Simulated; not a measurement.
# The vacancy V_I in CaI2 (P-3m1) at charge 0

Wanted: the geometry of V_I at charge 0 in CaI2 (P-3m1), and the states that it brings. We take a cell of 54 host atoms with 1 I taken out.

Method: plane-wave PAW DFT, PBEsol and PBEsol with spin-orbit coupling; relaxation and single points of a defect supercell.

### Step 1. Starting point

The cell holds 53 atoms: 18 Ca and 35 I. Cell: a = 13.280 Å, b = 13.280 Å, c = 14.289 Å, α = 90.0°, β = 90.0°, γ = 120.0°. It derives from CaI2 (space group P-3m1). Nearest the centre at fractional (0.556, 0.444, 0.376): Ca45 at 3.11 Å, Ca27 at 3.11 Å, Ca51 at 3.11 Å, I46 at 4.36 Å, I23 at 4.36 Å, I28 at 4.36 Å, I43 at 4.43 Å, I20 at 4.43 Å.

Coordinates:

```xyz
53
Lattice="13.2795 0.0000 0.0000 -6.6398 11.5004 0.0000 0.0000 0.0000 14.2886" Properties=species:S:1:pos:R:3 pbc="T T T"
Ca    0.0000    0.0000    0.0000
I     0.0000    2.5556    1.7655
I     2.2133    1.2778    5.3788
Ca    0.0000    0.0000    7.1443
I     0.0000    2.5556    8.9098
I     2.2133    1.2778   12.5231
Ca   -2.2133    3.8335    0.0000
I    -2.2133    6.3891    1.7655
I     0.0000    5.1113    5.3788
Ca   -2.2133    3.8335    7.1443
I    -2.2133    6.3891    8.9098
I     0.0000    5.1113   12.5231
Ca   -4.4265    7.6669    0.0000
I    -4.4265   10.2226    1.7655
I    -2.2133    8.9448    5.3788
Ca   -4.4265    7.6669    7.1443
I    -4.4265   10.2226    8.9098
I    -2.2133    8.9448   12.5231
Ca    4.4265    0.0000    0.0000
I     4.4265    2.5556    1.7655
I     6.6398    1.2778    5.3788
Ca    4.4265    0.0000    7.1443
I     4.4265    2.5556    8.9098
I     6.6398    1.2778   12.5231
Ca    2.2133    3.8335    0.0000
I     2.2133    6.3891    1.7655
Ca    2.2133    3.8335    7.1443
I     2.2133    6.3891    8.9098
I     4.4265    5.1113   12.5231
Ca    0.0000    7.6669    0.0000
I     0.0000   10.2226    1.7655
I     2.2133    8.9448    5.3788
Ca    0.0000    7.6669    7.1443
I     0.0000   10.2226    8.9098
I     2.2133    8.9448   12.5231
Ca    8.8530    0.0000    0.0000
I     8.8530    2.5556    1.7655
I    11.0663    1.2778    5.3788
Ca    8.8530    0.0000    7.1443
I     8.8530    2.5556    8.9098
I    11.0663    1.2778   12.5231
Ca    6.6398    3.8335    0.0000
I     6.6398    6.3891    1.7655
I     8.8530    5.1113    5.3788
Ca    6.6398    3.8335    7.1443
I     6.6398    6.3891    8.9098
I     8.8530    5.1113   12.5231
Ca    4.4265    7.6669    0.0000
I     4.4265   10.2226    1.7655
I     6.6398    8.9448    5.3788
Ca    4.4265    7.6669    7.1443
I     4.4265   10.2226    8.9098
I     6.6398    8.9448   12.5231
```

The host's dielectric constants go in as inputs: (3.92, 3.92, 3.49) for the electrons alone, (6.75, 6.75, 4.08) with the ions, from a response run on this crystal (DFPT, PBEsol) at that run's own cell.

The cell's shortest repeat is 13.3 Å.

The run is spin-polarised, with the moment locked to 1 μB.

### Step 2. Relaxing the atoms, PBEsol

Each atom starts 0.05 Å or so off its site in a random direction: a symmetric start keeps its symmetry, and would miss off-centre moves and Jahn–Teller distortions. Forces are taken at the zone centre alone. The electron count is odd, so at least one spin is unpaired; this run locks the moment at 1 μB.

File q0_M1.relax/input.yaml:

```yaml
crystal:
  lattice:
    - [4.42650972, 3.0e-08, 0.0]
    - [-2.21325488, 3.83346985, 0.0]
    - [0.0, 0.0, 7.14429217]
  atoms:
    - { symbol: Ca, position: [0.0, 0.0, 0.0] }
    - { symbol: I, position: [0.333333, 0.666667, 0.24712] }
    - { symbol: I, position: [0.666667, 0.333333, 0.75288] }
  supercell: [3, 3, 2]
  defects: [{ vacancy: 26 }]
basis:
  ecutwfc: 420
  xc_grid: 2
hamiltonian:
  xc: pbesol
  pseudopotentials: { kind: paw, paw: { folder: soft_1 }, xc_functional: pbe }
kpoints:
  mp_grid: { grid: [1, 1, 1] }
magnetization:
  spin_polarized: true
  initial_magnetization: 1
  spin_locking: { lock_magnetization: hard }
scf:
  occupations: { method: fixed }
  max_iter: 60
output:
  forces: true
  charged_corrections:
    epsilon: [3.92, 3.92, 3.49]
    static_epsilon: [6.75, 6.75, 4.08]
    defect_position: [0.555556, 0.444444, 0.37644]
relax:
  f_tol: 0.02
  max_steps: 60
  random_displacement: { amplitude: 0.05, seed: 8526 }
checkpoint:
  write: "../q0_M1.relax.run"
  compress: false
  write_wavefunctions: true
  write_every: 100000
```

Command:

```bash
> dft run input.yaml --threads 5 --pin off --max-ram 65945MiB --backend cuda --events-out ev --progress --plain --runs-dir out
```

Numbers of over 12 decimals in the logs are rounded to 6 here.

The log of the run:

```text
[... repeated set-up lines and file paths are left out, and long positions are rounded to six places ...]
Engine: dft, x86_64-unknown-linux-gnu
Pseudopotentials: kind: paw
Pseudopotential: Ca, paw, valence charge 10, recommended cutoff 420 eV (normal), soft_1/Ca.paw
Pseudopotential: I, paw, valence charge 17, recommended cutoff 420 eV (normal), soft_1/I.paw
Functional definition: PBEsol
  exchange = pbesol_x
  correlation = pbesol_c
device memory: the entry about to start is reckoned to put 7.9 GiB on a device that reports 22.4 GiB free
GPU FFT provider: cuFFT
GPU libraries: cuBLAS 13.8.2, cuFFT 12.4.0, cuSOLVER 12.3.4
Crystal: 53 atoms, lattice volume = 2182.153 Å³
Basis set: ecut = 420 eV, 42707 PW (Γ), exchange–correlation on 180×180×192 points (8 copies of the dense FFT grid, shifted against one another)
Bands: 466, of which v1, the nominal top of the filled ones, is band 388 counted from 1 (387 counted from 0)
Symmetry: 1 space group operations
k-points: 1
Non-local potential: Ca, projectors of the file, l = 0: 3, l = 1: 2, l = 2: 2
Non-local potential: I, projectors of the file, l = 0: 2, l = 1: 2, l = 2: 2, l = 3: 1
PAW form: soft (Blöchl's): semilocal exchange-correlation on the pseudo side does not see the compensation charge
PAW frozen core: Ca, regenerated for the run's functional, and the local potential with it (the file was generated under x = pbe(κ = 0.804, μ = 0.219515), c = pbe(β = 0.066725))
PAW frozen core: I, regenerated for the run's functional, and the local potential with it (the file was generated under x = pbe(κ = 0.804, μ = 0.219515), c = pbe(β = 0.066725))
PAW one-centre angular grid: Ca, 110 points (default); XC on 64 Gauss nodes
PAW one-centre angular grid: I, 590 points (default); XC on 64 Gauss nodes
Starting moments: Σ|m| = 1 μB on 53 of 53 sites
Initial wavefunctions: pseudopotential atomic-orbital guess
GPU buffer pool allocated for 777600 grid points (all kernels)
GPU transforms: local potential and band sums: pruned to the plane-wave sphere, on 90×90×96
Functional: x = pbesol(κ = 0.804, μ = 0.123457), c = pbesol(β = 0.046)
SCF iter   1: F=—  HF=-292589.952161 eV  |F-HF|=—  |Δ(HF+E_count)|=         —  Δρ=3.99e-2 (↑3.99e-2 ↓3.92e-2)  dr2=5.05e2  dr2_m=3.89e-2  M=1.000 μB ∫|m|=1.021 μB  β_m=0.30  ethr=3.10e-3  ⟨swp⟩=10.0  Hψ=3150  notcnv=0  defer=154
preconditioner: auto → Resta (q_TF=auto, 2.296 Å⁻¹)  ε∞=4.3  [insulator: Δε(μ)=0.019 eV  Ē_g=7.304 eV  n_scr=442 (ndim 8)  ℏωp=13.3 eV  f_vac=0.098  ε∞_Penn≈4.3]
spin=Collinear: Resta preconditioning applied to the charge; magnetization (m = ρ↑ − ρ↓) channel mixes plain (no charge-response kernel on spin).
SCF iter   2: F=—  HF=-292514.789544 eV  |F-HF|=—  |Δ(HF+E_count)|=    7.52e1  Δρ=1.16e-2 (↑1.16e-2 ↓1.15e-2)  dr2=4.95e1  dr2_m=3.28e-2  M=1.000 μB ∫|m|=1.058 μB  β_m=0.36  ethr=3.10e-3  ⟨swp⟩=9.5  Hψ=2006  notcnv=0  defer=144
SCF iter   3: F=—  HF=-292505.540537 eV  |F-HF|=—  |Δ(HF+E_count)|=    9.25e0  Δρ=5.01e-3 (↑5.01e-3 ↓4.96e-3)  dr2=7.57e0  dr2_m=1.28e-2  M=1.000 μB ∫|m|=1.223 μB  β_m=0.49  ethr=3.10e-3  ⟨swp⟩=5.0  Hψ=1392  notcnv=0  defer=140
SCF iter   4: F=—  HF=-292504.343887 eV  |F-HF|=—  |Δ(HF+E_count)|=    1.20e0  Δρ=2.19e-3 (↑2.19e-3 ↓2.09e-3)  dr2=5.85e-1  dr2_m=1.28e-3  M=1.000 μB ∫|m|=1.121 μB  β_m=0.70  ethr=9.77e-4  ⟨swp⟩=9.5  Hψ=1875  notcnv=0  defer=142
SCF iter   5: F=—  HF=-292504.362713 eV  |F-HF|=—  |Δ(HF+E_count)|=   1.88e-2  Δρ=9.23e-4 (↑8.14e-4 ↓9.23e-4)  dr2=1.51e-1  dr2_m=1.52e-4  M=1.000 μB ∫|m|=1.064 μB  β_m=0.81  ethr=7.54e-5  ⟨swp⟩=5.5  Hψ=1119  notcnv=0  defer=154
SCF iter   6: F=—  HF=-292504.357562 eV  |F-HF|=—  |Δ(HF+E_count)|=   5.15e-3  Δρ=2.51e-4 (↑2.43e-4 ↓2.51e-4)  dr2=1.19e-2  dr2_m=1.21e-5  M=1.000 μB ∫|m|=1.033 μB  β_m=0.87  ethr=1.95e-5  ⟨swp⟩=6.0  Hψ=1043  notcnv=0  defer=155
SCF iter   7: F=—  HF=-292504.364131 eV  |F-HF|=—  |Δ(HF+E_count)|=   6.57e-3  Δρ=1.02e-4 (↑1.02e-4 ↓9.95e-5)  dr2=1.90e-3  dr2_m=3.03e-6  M=1.000 μB ∫|m|=1.032 μB  β_m=0.93  ethr=1.54e-6  ⟨swp⟩=5.5  Hψ=1326  notcnv=0  defer=154
SCF iter   8: F=—  HF=-292504.370066 eV  |F-HF|=—  |Δ(HF+E_count)|=   5.93e-3  Δρ=3.35e-5 (↑3.32e-5 ↓3.35e-5)  dr2=2.71e-4  dr2_m=3.12e-7  M=1.000 μB ∫|m|=1.031 μB  β_m=0.97  ethr=2.46e-7  ⟨swp⟩=5.5  Hψ=1387  notcnv=0  defer=154
SCF iter   9: F=—  HF=-292504.370073 eV  |F-HF|=—  |Δ(HF+E_count)|=   7.25e-6  Δρ=1.42e-5 (↑1.42e-5 ↓1.32e-5)  dr2=4.21e-5  dr2_m=6.82e-8  M=1.000 μB ∫|m|=1.031 μB  β_m=0.98  ethr=3.50e-8  ⟨swp⟩=4.5  Hψ=1436  notcnv=0  defer=154
SCF iter  10: F=-292504.370075 eV  HF=-292504.370076 eV  |F-HF|=1.23e-6  |Δ(HF+E_count)|=   2.87e-6  Δρ=3.19e-6 (↑3.14e-6 ↓3.19e-6)  dr2=1.06e-6  dr2_m=5.99e-9  M=1.000 μB ∫|m|=1.031 μB  ethr=1.29e-9  ⟨swp⟩=6.0  Hψ=2855  notcnv=0
SCF 1 converged in 10 iterations: F = -292504.370075 eV  dr2 = 1.06e-6
  greatest PAW one-centre occupation: 0.999 electrons in one spin orbital (limit 2), on the I atom at site 27 (counted from 0), in its partial waves of l = 2
relax step   1: F+E_penalty+E_count = -292504.37007495 eV  Δ(F+E_penalty+E_count) = +0.000e0 eV  max|allowed force component| = 3.374e-1 eV/Å  Δτ_max = 0.0000 Å  (10 SCF iters, dr2 threshold 1.00e-5 eV, accepted)
[... the SCF cycles and remarks between the steps are left out from here to the last step ...]
relax step   2: F+E_penalty+E_count = -292504.57889344 eV  Δ(F+E_penalty+E_count) = -2.088e-1 eV  max|allowed force component| = 9.768e-2 eV/Å  Δτ_max = 0.1505 Å  (7 SCF iters, dr2 threshold 7.11e-6 eV, accepted)
relax step   3: F+E_penalty+E_count = -292504.60876570 eV  Δ(F+E_penalty+E_count) = -2.987e-2 eV  max|allowed force component| = 1.319e-2 eV/Å  Δτ_max = 0.0610 Å  (7 SCF iters, dr2 threshold 5.96e-7 eV, accepted)
iter 1 solved again at ethr=2.24e-11 eV; its pass at ethr=3.10e-3 eV (dr2=1.74e-7 eV) is discarded
SCF iter   1: F=—  HF=-292504.608766 eV  |F-HF|=—  |Δ(HF+E_count)|=         —  Δρ=9.05e-7 (↑9.05e-7 ↓7.90e-7)  dr2=1.73e-7  dr2_m=4.73e-10  M=1.000 μB ∫|m|=1.029 μB  β_m=0.30  ethr=2.24e-11  ⟨swp⟩=2.0  Hψ=3345  notcnv=0  defer=153
SCF iter   2: F=—  HF=-292504.608766 eV  |F-HF|=—  |Δ(HF+E_count)|=   6.47e-8  Δρ=7.08e-7 (↑7.08e-7 ↓6.10e-7)  dr2=1.15e-7  dr2_m=2.94e-10  M=1.000 μB ∫|m|=1.029 μB  β_m=0.65  ethr=2.24e-11  ⟨swp⟩=2.0  Hψ=946  notcnv=0  defer=153
SCF iter   3: F=-292504.608766 eV  HF=-292504.608766 eV  |F-HF|=1.73e-8  |Δ(HF+E_count)|=   1.70e-7  Δρ=2.27e-7 (↑2.27e-7 ↓1.84e-7)  dr2=1.52e-8  dr2_m=2.23e-11  M=1.000 μB ∫|m|=1.029 μB  ethr=1.29e-11  ⟨swp⟩=4.0  Hψ=1994  notcnv=0
SCF 4 converged in 3 iterations: F = -292504.608766 eV  dr2 = 1.52e-8
relax step   4: F+E_penalty+E_count = -292504.60876579 eV  Δ(F+E_penalty+E_count) = -8.842e-8 eV  max|allowed force component| = 1.322e-2 eV/Å  Δτ_max = 0.0000 Å  (3 SCF iters, accepted)
NSCF: frozen V_eff on 1 k-points
the band table was solved once a step of the walk had ended and its energy, with any forces and stress, was formed, with the checks that follow a solve (5643 applications of the Hamiltonian). They found nothing against the state; [...]
SCF converged after 3 iterations
Magnetization: 1.0000 μB (388.0000 up, 387.0000 down)
Absolute magnetization: 1.0299 μB (∫|ρ↑−ρ↓|, with the PAW one-centre terms)
Spin contamination: 0.0013 ħ² per cell (⟨S²⟩ above its minimum at these occupations)
Per-site moments (μB) at R_I (Å): [(0.000125939, 1.279505), (6.333839723969544e-5, 1.279505), (0.000550377, 1.279006), [... 50 left out ...]
Free energy (F): -292504.608766 eV
Harris-Foulkes:  -292504.608766 eV  (|F-HF|=1.73e-8)
Internal energy: -292504.608766 eV  (E = F + TS)
E sigma→0 (E₀):  -292504.608766 eV
Fermi energy:    6.393344 (↑ 6.393344, ↓ 3.826789) eV
--- Per-component energies (eV) ---
  E_band       = -16869.506511
  E_kinetic    = 10156.450367
  E_local      = -99221.461358  (includes V_loc(G=0)·N_el)
  E_nonlocal   = 5789.589326
  E_hartree    = 43007.913254
  E_xc         = -6029.542713
  E_vxc        = -6724.271649  (∫ρ·V_xc dr)
  E_paw        = -179857.055752  (= ΣΔE_a)
  E_vpaw       = -12885.557437  (= ΣTr[D̂ρ^β])
  E_aug_tail   = -0.087365  (compensation charges beyond the density's cutoff)
  E_ewald      = -66366.977580
  E_core_change = 16.563056  (= ΣΔE_core)
  E_smearing   = -0.000000  (= −TS)
  E_closure    = 0.000000  (closes the sum)
  Σ components = -292504.608766   (vs F -292504.608766, Δ=0.00e0)
--- Forces (eV/Å), atoms counted from 1 ---
  atom   1  Ca     0.00466757    -0.00503093    -0.00370739
  atom   2  I      0.00006591    -0.00033293     0.00122572
  [... 17 atoms left out ...]
  atom  20  I     -0.00130581     0.00113085    -0.00540561
  [... 2 atoms left out ...]
  atom  23  I      0.00385737    -0.00996937     0.00150263
  [... 2 atoms left out ...]
  atom  26  I     -0.00464641     0.00366316    -0.00057385
  atom  27  Ca    -0.00389458    -0.00489495    -0.00480668
  atom  28  I     -0.01063264     0.00262464     0.00341479
  [... 14 atoms left out ...]
  atom  43  I      0.00231478     0.00136754    -0.00508380
  atom  44  I     -0.00051069    -0.00234025    -0.00009082
  atom  45  Ca     0.00140724    -0.00603200     0.00457849
  atom  46  I      0.01138431    -0.00349930    -0.00151500
  [... 4 atoms left out ...]
  atom  51  Ca    -0.00003099     0.00036181    -0.00236694
  [... 2 atoms left out ...]
  max |Σ_I F_I| component: 1.08e-5 eV/Å
--- Band table (eV) ---
  k-point 0 ↑: bands = ["-39.4925", "-39.4920", "-39.4916", "-39.4916", [... 458 left out ...] "9.6473", "9.6477", "9.6604", "9.6614"]
  k-point 0 ↓: bands = ["-39.4923", "-39.4919", "-39.4914", "-39.4910", [... 458 left out ...] "9.6498", "9.6501", "9.6628", "9.6658"]
--- Relaxed structure (4 steps of the walk, 4 accepted, 0 SCFs on fresh bases) ---
  F+E_penalty+E_count = -292504.60876579 eV   max|allowed force component| = 1.322e-2 eV/Å
  atoms:
    - { symbol: Ca, position: [0.000159, 0.000143, -0.000100] }
    - { symbol: I, position: [0.111389, 0.222432, 0.122846] }
    [... 17 atoms left out ...]
    - { symbol: I, position: [0.445157, 0.222427, 0.123456] }
    [... 2 atoms left out ...]
    - { symbol: I, position: [0.443264, 0.219844, 0.626240] }
    [... 2 atoms left out ...]
    - { symbol: I, position: [0.445353, 0.555241, 0.123233] }
    - { symbol: Ca, position: [0.341687, 0.337651, 0.501412] }
    - { symbol: I, position: [0.443989, 0.557161, 0.626241] }
    [... 14 atoms left out ...]
    - { symbol: I, position: [0.777106, 0.555219, 0.123435] }
    - { symbol: I, position: [0.885414, 0.445356, 0.377090] }
    - { symbol: Ca, position: [0.663348, 0.337739, 0.501963] }
    - { symbol: I, position: [0.780685, 0.557770, 0.626512] }
    [... 4 atoms left out ...]
    - { symbol: Ca, position: [0.663337, 0.659498, 0.501253] }
    [... 2 atoms left out ...]
```

Run time: 11 s. Hardware: 1 × NVIDIA H100 80GB HBM3 with 5 threads of AMD EPYC 7R13 (Zen 3), shared host; peak memory 2.2 GiB.

Relaxation path:

```csv
step,energy less that of the first step (eV),largest force component (eV/Å)
1,0.0000,0.3374
2,-0.2088,0.0977
3,-0.2387,0.0132
4,-0.2387,0.0132
```

The atoms that moved most (Å, from the sites as typed, ahead of the random displacement, the mean shift of all atoms taken out):

```csv
atom,dx,dy,dz,length
Ca45,-0.076,0.049,0.030,0.096
Ca27,0.079,0.048,0.022,0.095
Ca51,0.000,-0.084,0.019,0.086
I5,0.021,0.012,-0.060,0.064
I52,0.004,-0.020,-0.055,0.059
I3,0.034,0.047,0.002,0.058
I44,-0.055,0.009,0.011,0.057
I21,-0.030,0.046,0.013,0.056
```

The largest force component ends at 0.0132 eV/Å, within the tolerance of 0.02 eV/Å. The energy fell by 0.24 eV, counted from the randomly displaced start.

Neighbours of the ideal centre at the end:

```csv
atom,distance (Å)
Ca27,3.039
Ca51,3.049
Ca45,3.050
I3,4.366
I9,4.372
I21,4.373
I44,4.374
I50,4.378
I32,4.380
I28,4.404
I23,4.406
I46,4.413
I26,4.421
I43,4.423
I20,4.426
```

(Continued in part 2 of 3.)

[Logs are printed without paths, hosts, clocks, repeated set-up lines and the standing remarks that a program may print on its own settings, such as how far it seeks lower states.]

[Hosts, paths, dates, database ids (printed as entryN), source tags and the programs' standing remarks are cut or masked in the printed files.]

[A defect's name tells the site on which it was built; relaxed atoms can leave that site.]

[For some hosts the program warned that the k-mesh of the response run may be too coarse for force constants and the static dielectric constant; such warnings are not shown here.]
